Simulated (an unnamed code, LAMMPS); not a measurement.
# Settings and their price: amorphous P2O5 (63 atoms)

Density of this cell: 2.55 g/cm³. The cell holds 63 atoms: 18 P and 45 O. Cell: a = 9.401 Å, b = 9.401 Å, c = 9.401 Å, α = 90.0°, β = 90.0°, γ = 90.0°. 63 atoms (18 P, 45 O) placed at random at 2.37 g/cm³, melted at 5000 K for 10 ps at fixed volume with the Morse and Coulomb pair potential with partial charges (Pedone, Malavasi, Menziani, Cormack and Segre, J. Phys. Chem. B 110, 11780 (2006)). Quenched from 5000 K to 300 K at 10 K/ps and fixed volume, held 10 ps at zero pressure.

Geometry: as built.

Reference run: Kohn-Sham DFT, PBE, PAW (set soft_2), plane waves (unnamed code), cutoff 420 eV, Γ point, gaussian smearing of 0.025 eV.

| Item | Value |
| --- | --- |
| r.m.s. force component | 1.97 eV/Å |
| pressure | 2.243 GPa |
| gap (highest filled to lowest empty level) | 0.57 eV |
| SCF cycles | 11 |
| time | 21 s on 4 threads of AMD EPYC 7571, shared host |

Variants, in no order:
A. own harder PAW set (930 eV)
B. cutoff 500 eV
C. k-mesh 2×2×2

**Question.** Rank the variants by how far their forces lie from the reference's, least first.

B, A, C.

| variant | Δ force, r.m.s. (meV/Å) | share of r.m.s. force (%) |
| --- | --- | --- |
| B. cutoff 500 eV | 1.08 | 0.0547 |
| A. own harder PAW set (930 eV) | 10.2 | 0.518 |
| C. k-mesh 2×2×2 | 22.6 | 1.15 |

[Hosts, paths, dates, database ids (printed as entryN), source tags and the programs' standing remarks are cut or masked in the printed files.]
